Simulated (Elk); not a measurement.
## Optical spectrum of Li2O, level by level

Settings are changed, step by step, from a base run on Li2O.

Main program and level: Elk 11.2.3 (patched build); DFT, PBE, all-electron APW+lo, Dirac cores, scalar-relativistic bands, independent-particle optical response without local fields.

Report form: the programs' logs are mostly left out.

### Step 1. Set-up

Symmetry: Fm-3m, No. 225, cubic system. Conventional cell: a = 4.610 Å, b = 4.610 Å, c = 4.610 Å, α = 90.00°, β = 90.00°, γ = 90.00°. Nearest to O lie 8 Li at 2.00 Å. Li has 4 O at 2.00 Å nearest. Farther neighbours and most contacts between anions are not listed.

### Step 2. Ground state

The self-consistent density comes first; it also tells whether there is a gap, which decides the occupations and the need for a Drude term.

This step: DFT, PBE, all-electron APW+lo, Dirac cores, scalar-relativistic bands, ground state (Elk 11.2.3 (patched build)).

elk.in reads:

```
tasks
  0
  120

xctype
  20

nempty
  14

lorbcnd
  .true.

rgkmax
  7.0

swidth
  0.0018375

maxscl
  100

epsengy
  1e-05

sppath
  './'

avec
  0.000000000000 4.355818717262 4.355818717262
  4.355818717262 0.000000000000 4.355818717262
  4.355818717262 4.355818717262 0.000000000000

atoms
  2
  'O.in'
  1
  0.000000000000 0.000000000000 0.000000000000   0.000 0.000 0.000
  'Li.in'
  2
  0.750000000000 0.750000000000 0.750000000000   0.000 0.000 0.000
  0.250000000000 0.250000000000 0.250000000000   0.000 0.000 0.000

ngridk
  12 12 12
```

The run is started by

```sh
OMP_NUM_THREADS=4 elk
```

Elapsed: 12 s, on 4 threads of Arm Neoverse V1, shared host; peak memory 0.09 GiB.

Numbers from this step:

- total energy: -90.43 Ha
- Fermi energy: 1.960 eV
- DOS at the Fermi level: 2.00e-9 states/eV/cell
- gap on the k-mesh: 5.020 eV
- direct gap on the mesh: 5.330 eV

There is a gap, 5.02 eV on this mesh (points off the mesh can give less), so no carriers' term is needed.

### Step 3. Independent particles

With the density converged, the vertical transitions are summed over the zone.

This step: DFT, PBE, all-electron APW+lo, Dirac cores, scalar-relativistic bands, independent-particle optical response without local fields (Elk 11.2.3 (patched build)).

Edit elk.in of step 2 so:

```diff
@@ -1,4 +1,6 @@
 tasks
-  0
-  120
+  121
+
+optcomp
+  1 1
 
@@ -17,9 +19,7 @@
 swidth
-  0.0018375
+  0.0073499
 
-maxscl
-  100
-
-epsengy
-  1e-05
+wplot
+  400 100 0
+  0.0 0.80849
```

The run is started by

```sh
OMP_NUM_THREADS=4 elk
```

Run time: 3.4 s. Hardware: 4 threads; peak memory 0.04 GiB.

This step gave:

```
electronic dielectric constant ε∞, mean over x, y and z (by symmetry where fewer were run) : 2.940
main peak of Im epsilon, first axis                                                        : 7.399 eV
```

Values under the direct gap are tails of Lorentzian lines. Table of Im ε, E ∥ x by photon energy; read off at these points:

```csv
photon energy (eV),"Im ε, E ∥ x"
0.00,0
0.50,0.00459
1.00,0.00943
1.50,0.0148
2.00,0.0210
2.50,0.0286
3.00,0.0385
3.50,0.0522
4.00,0.0731
4.50,0.109
5.00,0.196
5.50,0.583
6.00,1.14
6.50,2.24
7.00,3.98
7.43,4.22
7.50,4.07
8.00,3.62
8.50,3.41
9.00,2.31
9.50,0.930
10.00,0.533
10.50,0.901
11.00,2.24
11.50,2.45
12.00,2.43
12.50,2.82
13.00,3.57
13.20,3.66
13.50,3.01
14.00,2.66
14.50,1.81
15.00,1.47
15.50,1.19
16.00,1.06
16.50,0.847
17.00,0.910
17.50,0.858
18.00,0.987
18.50,0.669
19.00,0.749
19.50,0.758
20.00,0.515
20.50,0.459
21.00,0.422
21.50,0.252
```

### Step 4. RPA with local fields

The induced potential is part of this response.

This step: DFT, PBE, all-electron APW+lo, Dirac cores, scalar-relativistic bands, RPA, optical limit (Elk 11.2.3 (patched build)).

Edit elk.in of step 3 so:

```diff
@@ -1,3 +1,9 @@
 tasks
-  121
+  320
+
+fxctype
+  1
+
+gmaxrf
+  2.2
```

The run is started by

```sh
OMP_NUM_THREADS=4 elk
```

The job ended after 2.4 min (4 threads; peak memory 0.06 GiB).

Numbers from this step:

* electronic dielectric constant ε∞, mean over x, y and z (by symmetry where fewer were run): 2.736
* main peak of Im epsilon, first axis: 7.433 eV

The runs together. Im ε against photon energy; read off at these points:

```csv
photon energy (eV),base run,RPA with local fields
0.00,0,-
0.50,0.00459,0.00402
1.00,0.00943,0.00825
1.50,0.0148,0.0129
2.00,0.0210,0.0184
2.50,0.0286,0.0250
3.00,0.0385,0.0336
3.50,0.0522,0.0456
4.00,0.0731,0.0638
4.50,0.109,0.0957
5.00,0.196,0.173
5.50,0.583,0.526
6.00,1.14,1.00
6.50,2.24,1.84
7.00,3.98,3.32
7.43,4.22,3.62
7.50,4.07,3.55
8.00,3.62,3.17
8.50,3.41,3.15
9.00,2.31,2.48
9.50,0.930,1.00
10.00,0.533,0.514
10.50,0.901,0.784
11.00,2.24,1.90
11.50,2.45,2.11
12.00,2.43,1.98
12.50,2.82,2.04
13.00,3.57,2.70
13.20,3.66,2.91
13.31,3.51,2.96
13.50,3.01,2.72
14.00,2.66,2.55
14.50,1.81,1.86
15.00,1.47,1.49
15.50,1.19,1.18
16.00,1.06,1.05
16.50,0.847,0.815
17.00,0.910,0.854
17.50,0.858,0.797
18.00,0.987,0.972
18.50,0.669,0.668
19.00,0.749,0.745
19.50,0.758,0.786
20.00,0.515,0.538
20.50,0.459,0.467
21.00,0.422,0.443
21.50,0.252,0.256
```

ε∞ goes from 2.94 to 2.74 and the main peak goes from 7.40 to 7.43 eV, at 9.7 times the base run's time with the bands' step included (this step alone took 2.4 min, against 3.4 s).

### Step 5. ALDA kernel

The adiabatic LDA kernel adds short-range exchange and correlation to the response; in crystals it binds no excitons.

This step: DFT, PBE, all-electron APW+lo, Dirac cores, scalar-relativistic bands, linear-response TDDFT with the ALDA kernel, optical limit (Elk 11.2.3 (patched build)).

Edit elk.in of step 4 so:

```diff
@@ -4,3 +4,3 @@
 fxctype
-  1
+  3
```

The run is started by

```sh
OMP_NUM_THREADS=4 elk
```

Elapsed: 2.4 min, on 4 threads; peak memory 0.06 GiB.

Numbers from this step:

* electronic dielectric constant ε∞, mean over x, y and z (by symmetry where fewer were run): 2.842
* main peak of Im epsilon, first axis: 6.907 eV

The runs together. Table of Im ε by photon energy; read off at these points:

```csv
photon energy (eV),RPA with local fields,ALDA kernel
1.0,0.00825,0.00927
2.0,0.0184,0.0207
3.0,0.0336,0.0384
4.0,0.0638,0.0741
5.0,0.173,0.208
6.0,1.00,1.28
7.0,3.32,4.02
7.4,3.59,4.08
8.0,3.17,3.29
9.0,2.48,2.06
10.0,0.514,0.476
11.0,1.90,2.01
12.0,1.98,1.94
13.0,2.70,2.91
13.3,2.96,3.16
14.0,2.55,2.61
15.0,1.49,1.51
16.0,1.05,1.06
17.0,0.854,0.874
18.0,0.972,0.976
19.0,0.745,0.740
20.0,0.538,0.524
21.0,0.443,0.428
```

Against “RPA with local fields”: ε∞ goes from 2.74 to 2.84 and the main peak goes from 7.43 to 6.91 eV, at about the same cost with the bands' step included (this step alone took 2.4 min, against 2.4 min).

### Step 6. Cost and result

Times include the step that made the bands; memory is that of the last step alone.

Times are for 4 threads of Arm Neoverse V1, shared host. Results by setting:

```csv
no.,run,"electronic dielectric constant ε∞, mean over x, y and z (by symmetry where fewer were run)","main peak of Im epsilon, first axis (eV)",time,memory (GiB)
1,independent particles,2.940,7.399,16 s,0.04
2,RPA with local fields,2.736,7.433,2.6 min,0.06
3,ALDA kernel,2.842,6.907,2.6 min,0.06
```

### Step 7. What came out

```json
{
  "electronic dielectric constant ε∞, mean over x, y and z (by symmetry where fewer were run) (independent particles)": "2.94",
  "main peak of Im epsilon, first axis": "7.40 eV"
}
```

**Reading.** ε∞ moves most in “RPA with local fields” (-7 %) and “ALDA kernel, local fields included” (-3 %). On the mesh the gap is 5.02 eV and the least direct gap 5.33 eV, so on this mesh the band edges lie at different points. Across the runs of step 6 the electronic dielectric constant ε∞, mean over x, y and z (by symmetry where fewer were run) runs from 2.74 (RPA with local fields) to 2.94 (independent particles), while the wall time spans a factor of 9.7. In the base spectrum excitons and phonon-assisted transitions are missing, and so are local fields; PBE gaps are as a rule too small, which pulls the onset down and ε∞ up. The sum runs over mesh points, so small or evenly spaced maxima can still be ripples of the mesh.

[Machine, clock and banner lines and Python warnings are left out of the logs.]

[Logs are printed without paths, hosts, clocks, repeated set-up lines and the standing remarks that a program may print on its own settings, such as how far it seeks lower states.]

[Hosts, paths, dates, database ids (printed as entryN), source tags and the programs' standing remarks are cut or masked in the printed files.]
